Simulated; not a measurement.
# Rock-salt LaS, size series (64 atoms): cheaper and dearer calculations compared

One fixed geometry of rock-salt LaS, size series (64 atoms) is solved on a ladder of settings. A setting counts as converged where the r.m.s. difference of forces stays under 1 % of the r.m.s. force.

Method: Kohn-Sham DFT, PBE, PAW (set soft_2), plane waves.

Report form: the programs' logs are mostly left out.

### Step 1. The structure

The cell holds 64 atoms: 32 La and 32 S. Cell: a = 11.708 Å, b = 11.708 Å, c = 11.708 Å, α = 90.0°, β = 90.0°, γ = 90.0°. It derives from LaS (rock-salt), repeated 2×2×2. Rock-salt LaS (a = 5.854 Å), 2 x 2 x 2 conventional cells; every coordinate displaced by a Gaussian of 0.03 Å.

Limits known from the start: The Brillouin zone is sampled at Γ only, in a cell whose shortest periodic width is 12 Å. Spin–orbit coupling is left out, which matters for the levels of the heavy elements.

### Step 2. Plane-wave single point

This run is the reference for what follows, at a cutoff of 420 eV.

Input file input.yaml:

```yaml
crystal:
  lattice:
    - [11.708, 0.0, 0.0]
    - [0.0, 11.708, 0.0]
    - [0.0, 0.0, 11.708]
  atoms:
    - { symbol: La, position: [0.0016, 0.00195, 0.00187] }
    - { symbol: S, position: [0.24838, 0.00107, 0.0026] }
    - { symbol: La, position: [0.00317, 0.25142, 0.24992] }
    - { symbol: S, position: [0.25022, 0.24901, 0.25341] }
    - { symbol: La, position: [0.25382, 0.01032, 0.25082] }
    - { symbol: S, position: [0.00727, 0.9961, 0.25159] }
    - { symbol: La, position: [0.24815, 0.24694, 0.00705] }
    - { symbol: S, position: [0.00295, 0.25741, 0.00362] }
[... 52 atom lines left out ...]
    - { symbol: La, position: [0.75252, 0.49657, 0.74855] }
    - { symbol: S, position: [0.50137, 0.49726, 0.74631] }
    - { symbol: La, position: [0.74904, 0.75348, 0.49891] }
    - { symbol: S, position: [0.49829, 0.74993, 0.50095] }
kpoints:
  mp_grid: { grid: [1, 1, 1] }
hamiltonian:
  xc: pbe
scf:
  occupations: { method: gaussian, width: 0.025 }
output:
  forces: true
  stress: true
  populations: true
  dos:
    method: { smearing: { sigma: 0.1 } }
    de: 0.1
    projected: { site_lists: { La: [La], S: [S] } }
  eigenvalues: true
  write_density: true
  write_potential: true
  volumetric_format: npy
  elf: true
```

Run with:

```console
dft run input.yaml --threads 4 --pin off --max-ram 8192MiB --backend cpu --events-out ev --progress --plain --runs-dir out
```

It took 34 s on 4 threads of Arm Neoverse V2, shared host; peak memory 2 GiB.

Numbers from this run:

| Property | Result |
| --- | --- |
| free energy | -229000.2779 eV |
| free energy per atom | -3578.1293 eV/atom |
| SCF cycles | 10 |
| pressure | 2.766 GPa |
| r.m.s. force component | 0.2419 eV/Å |
| longest force | 0.8048 eV/Å |
| Fermi energy | 12.2 eV |
| levels partly filled by over 2 per cent | 9 |
| spilling of the projection | 0.003297 |

The r.m.s. force component of 0.24 eV/Å and the pressure of 2.8 GPa set the scale for the differences below.

### Step 3. Functional revPBE

This functional strengthens the gradient correction of exchange, which tends to weaken binding against PBE.

This step: Kohn-Sham DFT, revPBE, PAW (set soft_2), plane waves.

input.yaml, the sections that differ from step 2:

```yaml
hamiltonian:
  xc: revpbe
output:
  forces: true
  stress: true
  populations: true
  dos:
    method: { smearing: { sigma: 0.08 } }
    de: 0.1
    projected: { site_lists: { La: [La], S: [S] } }
  eigenvalues: true
# crystal, kpoints, scf: as in step 2
```

The job ended after 32 s (4 threads; peak memory 2 GiB; 2 min of CPU time).

Forces differ from the reference by 4.1 meV/Å r.m.s., 1.7 % of their size; the pressure by +1.4 GPa.

### Step 4. Cutoff 500 eV

The basis is enlarged, to see how much basis error the reference still holds. It goes from 420 to 500 eV.

This step: Kohn-Sham DFT, PBE, PAW (set soft_2), plane waves.

input.yaml, as its differences from that of step 3:

```diff
@@ -10,3 +10,3 @@
 hamiltonian:
-  xc: revpbe
+  xc: pbe
 scf:
@@ -22 +22,3 @@
   eigenvalues: true
+basis:
+  ecutwfc: "500 eV"
```

Run time: 42 s. Hardware: 4 threads; peak memory 2.6 GiB.

Forces differ from the reference by 0.046 meV/Å r.m.s., 0.019 % of their size, well within a tolerance of 1 %; the energy by -0.24 meV/atom.

### Step 5. Functional BLYP

BLYP pairs Becke exchange with LYP correlation, a common choice for molecules and liquids; it tends to underbind solids.

This step: Kohn-Sham DFT, BLYP, PAW (set soft_2), plane waves.

input.yaml, as its differences from that of step 4:

```diff
@@ -10,3 +10,3 @@
 hamiltonian:
-  xc: pbe
+  xc: blyp
 scf:
@@ -22,3 +22 @@
   eigenvalues: true
-basis:
-  ecutwfc: "500 eV"
```

It took 35 s on 4 threads; peak memory 2 GiB.

Forces differ from the reference by 22 meV/Å r.m.s., 9.1 % of their size; the pressure by +4.5 GPa.

### Step 6. Own harder PAW set (600 eV)

The potentials are swapped, which tests an error that a higher cutoff doesn't remove. Both sets freeze the same number of core electrons. Besides, the cutoff goes from 420 to 600 eV.

This step: Kohn-Sham DFT, PBE, PAW (dft set), plane waves.

input.yaml, as its differences from that of step 5:

```diff
@@ -10,3 +10,4 @@
 hamiltonian:
-  xc: blyp
+  xc: pbe
+  pseudopotentials: { kind: paw, source: dft }
 scf:
@@ -18,3 +19,3 @@
   dos:
-    method: { smearing: { sigma: 0.08 } }
+    method: { smearing: { sigma: 0.15 } }
     de: 0.1
```

Wall time 88 s (4 threads); peak memory 3.6 GiB; 5.7 min of CPU time.

Keys that differ from the reference: hamiltonian.pseudopotentials.kind = "paw" and hamiltonian.pseudopotentials.source = "dft".

Forces differ from the reference by 1.2 meV/Å r.m.s., 0.49 % of their size; the pressure by +0.045 GPa. It took 88 s and 15 cycles; the reference's time can't be set against it, since the two runs asked for unlike analyses.

### Step 7. Other settings

Changed here: hamiltonian.hubbard.double_counting = "fll" and hamiltonian.hubbard.sites = [{"species": "La", "l": "f", "u_eff": 5.0}].

This step: Kohn-Sham DFT, PBE+U, PAW (set soft_2), plane waves.

input.yaml, the sections that differ from step 6:

```yaml
hamiltonian:
  xc: pbe
  hubbard: { sites: [{ species: La, l: f, u_eff: 5.0 }], double_counting: fll }
output:
  forces: true
  stress: true
  populations: true
  dos:
    method: { smearing: { sigma: 0.1 } }
    de: 0.1
    projected: { site_lists: { La: [La], S: [S] } }
  eigenvalues: true
# crystal, kpoints, scf: as in step 6
```

Run time: 42 s. Hardware: 4 threads; peak memory 2.2 GiB; 2.6 min of CPU time.

Forces differ from the reference by 87 meV/Å r.m.s., 36 % of their size; the pressure by +1.3 GPa.

### Step 8. All settings compared

Each row is set against the plane-wave reference (Kohn-Sham DFT, PBE, PAW (set soft_2), plane waves; r.m.s. force component 0.242 eV/Å). Energies are set beside the reference only for runs with its functional, potentials and electron count. The program adds a Pulay correction for the finite basis to its stress, so pressure follows the cutoff otherwise than in a code without one. Times are for 4 threads of Arm Neoverse V2, shared host. The reference's time includes ELF and grids, which some other runs skip.

```tsv
run	Δ force, r.m.s. (meV/Å)	share of r.m.s. force (%)	Δ energy (meV/atom)	Δ pressure (GPa)	cycles	time	host memory (GiB)
reference	-	-	-	-	10	34 s	2.0
functional revPBE	4.13	1.71	-	1.38	10	32 s	2.0
cutoff 500 eV	0.046	0.0192	-0.238	-0.0016	10	42 s	2.6
functional BLYP	22.0	9.09	-	4.51	10	35 s	2.0
own harder PAW set (600 eV)	1.18	0.489	-	0.0454	15	88 s	3.6
hamiltonian.hubbard.double_counting = "fll" and hamiltonian.hubbard.sites = [{"species": "La", "l": "f", "u_eff": 5.0}]	87.4	36.1	-	1.32	11	42 s	2.2
```

### Step 9. The reference in detail

With the settings judged, the reference run is read for its physics.

Length of the force by element:

```tsv
element	coordination	atoms	mean length of the force (eV/Å)	spread	least	most
La	all	32	0.390	0.158	0.121	0.805
S	all	32	0.388	0.154	0.098	0.687
```

Löwdin charges by element (they lack the spilled electrons, 0.028 e an atom on average):

```tsv
element	coordination	atoms	mean charge (e)	spread	least	most
La	all	32	0.231	0.0223	0.181	0.277
S	all	32	-0.175	0.0277	-0.222	-0.0925
```

Density of states as counts of states in windows of 1 eV (from the Fermi level), total and the larger projections:

```tsv
from (eV)	to (eV)	total	S p	La d	La p	S s
-18	-17	167.5	4.6	2.2	154.7	4.1
-17	-16	9.9	0.1	0.0	9.7	0.0
-16	-15	0.0	0.0	0.0	0.0	0.0
-15	-14	8.0	0.0	1.7	0.0	5.4
-14	-13	48.1	0.0	4.9	7.6	33.0
-13	-12	7.9	0.0	0.0	1.5	6.2
-12	-7	0.0	0.0	0.0	0.0	0.0
-7	-6	8.0	4.5	2.1	0.0	0.0
-6	-5	85.3	57.3	21.0	0.4	0.1
-5	-4	59.2	44.6	9.4	4.0	0.0
-4	-3	39.6	33.5	1.6	1.4	0.0
-3	-2	6.0	0.0	5.8	0.0	0.0
-2	-1	12.0	0.0	11.1	0.0	0.0
-1	0	19.8	1.1	13.3	0.0	0.0
```

Between -26 and -18 eV lie 15 more states.

The stored curve holds about 486 of the 544 electrons; the rest, give or take the few that broadening carries across the Fermi level, lie in deeper levels below its range.

The levels nearest the highest filled one (over half full), pooled over k-points and spins:

```tsv
level less the highest filled one (eV)	occupation
-0.242	2
-0.235	2
-0.0176	1.74
-0.0153	1.68
-0.0047	1.31
0	1.10
0.0066	0.807
0.0104	0.646
0.0205	0.305
0.0217	0.274
0.0308	0.107
0.0435	0.02
```

Valence density in the ac plane at fractional y = 0.000, with atoms of La and S within 0.2 Å of it. It is the smooth field of the valence electrons, not physical close to the nuclei.

Ten even steps from '0' (0.1 e/Å³) to '9' (1.6 e/Å³), each cell a mean:
```
996202564642027999830136556311389
652000234320002566310013443100136
110000011000000111000000110000001
210000122200000122100001221000011
552102589841013555410037997300145
264214998972115524621169999511364
464113899972014645521159999511255
432001467630002344210025764100124
110000011100000111000001111000001
320000011100000232100001221000012
974101355531014898620024554200268
897212552552127989941136336411499
996212553652127999931136556311489
752001245421002576410013443100146
110000011100000111000000110000001
221000123210000122100001221000012
653101489862002455410026887300135
155212798994114623631159999610255
465202799983114645631159999510246
432000256631001344310025775200023
110000011100000111000001111000001
321000122210001232100001221000012
984101356531014899620024564200269
897212551552128989941136326411499
```
Columns run along a (11.7 Å), rows up along c (11.7 Å). Atoms in or near the plane, at fractional coordinates: La at (0.00, 0.00), S at (0.25, 0.00), La at (0.25, 0.25), S at (0.01, 0.25), La at (0.00, 0.50), S at (0.25, 0.50), La at (0.25, 0.75), S at (0.00, 0.75), La at (0.50, 0.00), S at (0.75, 0.00), La at (0.75, 0.25), S at (0.50, 0.25), La at (0.50, 0.50), S at (0.75, 0.50) and more.

ELF in the ac plane at fractional y = 0.000, with atoms of La and S within 0.2 Å of it. It is the smooth field of the valence electrons, not physical close to the nuclei.

Ten even steps from '0' (0.08) to '9' (0.84), each cell a mean:
```
379418973797149735961499448951695
986116999995116898730379999830378
210001233321000121100023333210011
665200245420035676641013543101466
899504998983169989982179889712899
069617830595179503982397017823992
379616952695169735982288338823895
998403798962058999961158888502799
333100122210012333320001221000233
542003566653002454300256666520134
898217999996128989950499999940599
059418940597149502871498117941782
279418952697139724971499448941794
886116999996116889830389999830378
221002344331000122100123333210012
776300245430025666641013443101356
899713898994049989983169889711799
049815950397159612893287117922894
379714973596159834993288338922897
999611688872048999972048888501689
332100112210012333320001221000123
542003677653002455300146666520035
798317998996128978950499889941598
059518940497149402971498117951782
```
Columns run along a (11.7 Å), rows up along c (11.7 Å). Atoms in or near the plane, at fractional coordinates: La at (0.00, 0.00), S at (0.25, 0.00), La at (0.25, 0.25), S at (0.01, 0.25), La at (0.00, 0.50), S at (0.25, 0.50), La at (0.25, 0.75), S at (0.00, 0.75), La at (0.50, 0.00), S at (0.75, 0.00), La at (0.75, 0.25), S at (0.50, 0.25), La at (0.50, 0.50), S at (0.75, 0.50) and more.

Mean Löwdin charges: La +0.23, S -0.18 e (they miss 0.33 % of the electrons, so they add up to more than the cell's charge). Charges this small depend on the projection, at times even in sign.

### Step 10. Structure statistics

These statistics describe the geometry on which the runs were made.

Density 5.66 g/cm³, 25.08 Å³ an atom.

Pair distribution functions g(r), in bins of 0.2 Å:

```tsv
r (Å)	total	La-La	La-S	S-S
2.70	0.04	0.00	0.08	0.00
2.90	6.47	0.00	12.96	0.00
3.10	0.48	0.00	0.95	0.00
3.30	0.00	0.00	0.00	0.00
3.50	0.00	0.00	0.00	0.00
3.70	0.00	0.00	0.00	0.00
3.90	0.06	0.16	0.00	0.08
4.10	6.14	12.29	0.00	12.32
4.30	0.79	1.53	0.00	1.60
4.50	0.00	0.00	0.00	0.00
4.70	0.00	0.00	0.00	0.00
4.90	0.25	0.00	0.51	0.00
5.10	2.84	0.00	5.68	0.00
5.30	0.01	0.00	0.02	0.00
5.50	0.00	0.00	0.00	0.00
5.70	0.23	0.53	0.00	0.37
5.90	1.52	2.97	0.00	3.12
6.10	0.00	0.00	0.00	0.00
6.30	0.00	0.00	0.00	0.00
6.50	4.83	0.00	9.64	0.00
6.70	0.76	0.00	1.52	0.00
6.90	0.00	0.00	0.00	0.00
7.10	3.42	6.70	0.00	6.98
7.30	1.23	2.59	0.00	2.33
7.50	0.00	0.00	0.00	0.00
7.70	0.00	0.00	0.00	0.00
7.90	0.00	0.00	0.00	0.00
```

Bonds by pair of elements; cutoffs follow the first minimum of g(r), held within bounds set by covalent radii, and pairs that aren't listed don't count as bonded:

```tsv
pair A-B	cutoff (Å)	bonds	mean length (Å)	spread (Å)	shortest (Å)	B about A	A about B
La-S	3.43	192	2.93	0.048	2.79	6	6
```

How many atoms have how many bonded neighbours:

```tsv
element	mean	6
La	6	32
S	6	32
```

First main peaks of g(r), for some of the pairs, lie near 4.14 Å (La-La), 2.93 Å (La-S) and 4.14 Å (S-S). By these cutoffs all La atoms have 6 and all S atoms have 6 bonded neighbours.

The surroundings of La27, which bears the longest force, nearest first, numbered as they follow in the input and with coordinates relative to it.

```tsv
atom	x	y	z	distance (Å)	bonds	Löwdin charge (e)	Fx	Fy	Fz (eV/Å)
La27	0.00	0.00	0.00	0.00	6	0.23	0.41	-0.36	-0.59
S60	-2.82	-0.05	-0.05	2.82	6	-0.19	-0.57	0.14	0.19
S24	0.02	0.04	2.85	2.85	6	-0.20	0.00	-0.07	0.52
S14	0.03	2.92	-0.05	2.92	6	-0.18	-0.20	-0.04	0.21
S32	0.07	-0.07	-2.95	2.95	6	-0.14	-0.09	0.40	0.13
S28	2.99	-0.08	-0.02	3.00	6	-0.17	-0.20	0.63	0.04
S30	0.08	-3.02	-0.09	3.02	6	-0.17	-0.18	0.55	0.37
La45	-2.91	2.89	-0.05	4.11	6	0.25	0.17	-0.04	0.16
La17	0.02	-2.91	2.89	4.11	6	0.23	0.07	-0.02	-0.20
La29	2.94	-2.88	0.00	4.12	6	0.25	0.30	-0.55	-0.18
La13	2.92	2.90	-0.06	4.12	6	0.26	0.43	-0.14	0.04
La1	0.06	2.92	2.91	4.13	6	0.25	-0.10	0.36	-0.10
La9	0.04	2.87	-2.98	4.13	6	0.24	-0.04	-0.07	0.12
```

The column of bonds counts only the pairs La-S within 3.43 Å; other neighbours, such as metal atoms beside each other in a compound, aren't counted, and periodic images can show an atom twice.

### Step 11. Summary of results

```json
{
 "free energy per atom": "-3578.1293 eV/atom",
 "density": "5.66 g/cm³",
 "pressure": "2.766 GPa",
 "r.m.s. force component": "0.2419 eV/Å",
 "wall time of the 6 DFT runs": "4.6 min"
}
```

Tightening the reference moves its forces by 0.019 % with a cutoff of 500 eV, within the tolerance. No finished run tests a denser k-mesh on its own, so convergence there is open, and in a cell without a clear gap sampling can be the largest error. Among the changes of functional, dispersion, potentials or spin set against this reference that can be judged, functional BLYP moves the forces most, by 22 meV/Å r.m.s. (9.1 %). Left aside here: hamiltonian.hubbard.double_counting = "fll" and hamiltonian.hubbard.sites = [{"species": "La", "l": "f", "u_eff": 5.0}] (87 meV/Å).

9 levels are partly filled, by over 2 % (at Γ alone): no clear gap opens at this level. With the cutoffs above, all La atoms have 6 and all S atoms have 6 bonded neighbours.

What to keep in mind: The geometry starts from published positions, was displaced at random and isn't relaxed at this level: its force components are 0.24 eV/Å r.m.s. The pressure of 2.8 GPa belongs to a cell and atoms that aren't relaxed at this level.

[Logs are printed without paths, hosts, clocks, repeated set-up lines and the standing remarks that a program may print on its own settings, such as how far it seeks lower states.]

[Hosts, paths, dates, database ids (printed as entryN), source tags and the programs' standing remarks are cut or masked in the printed files.]
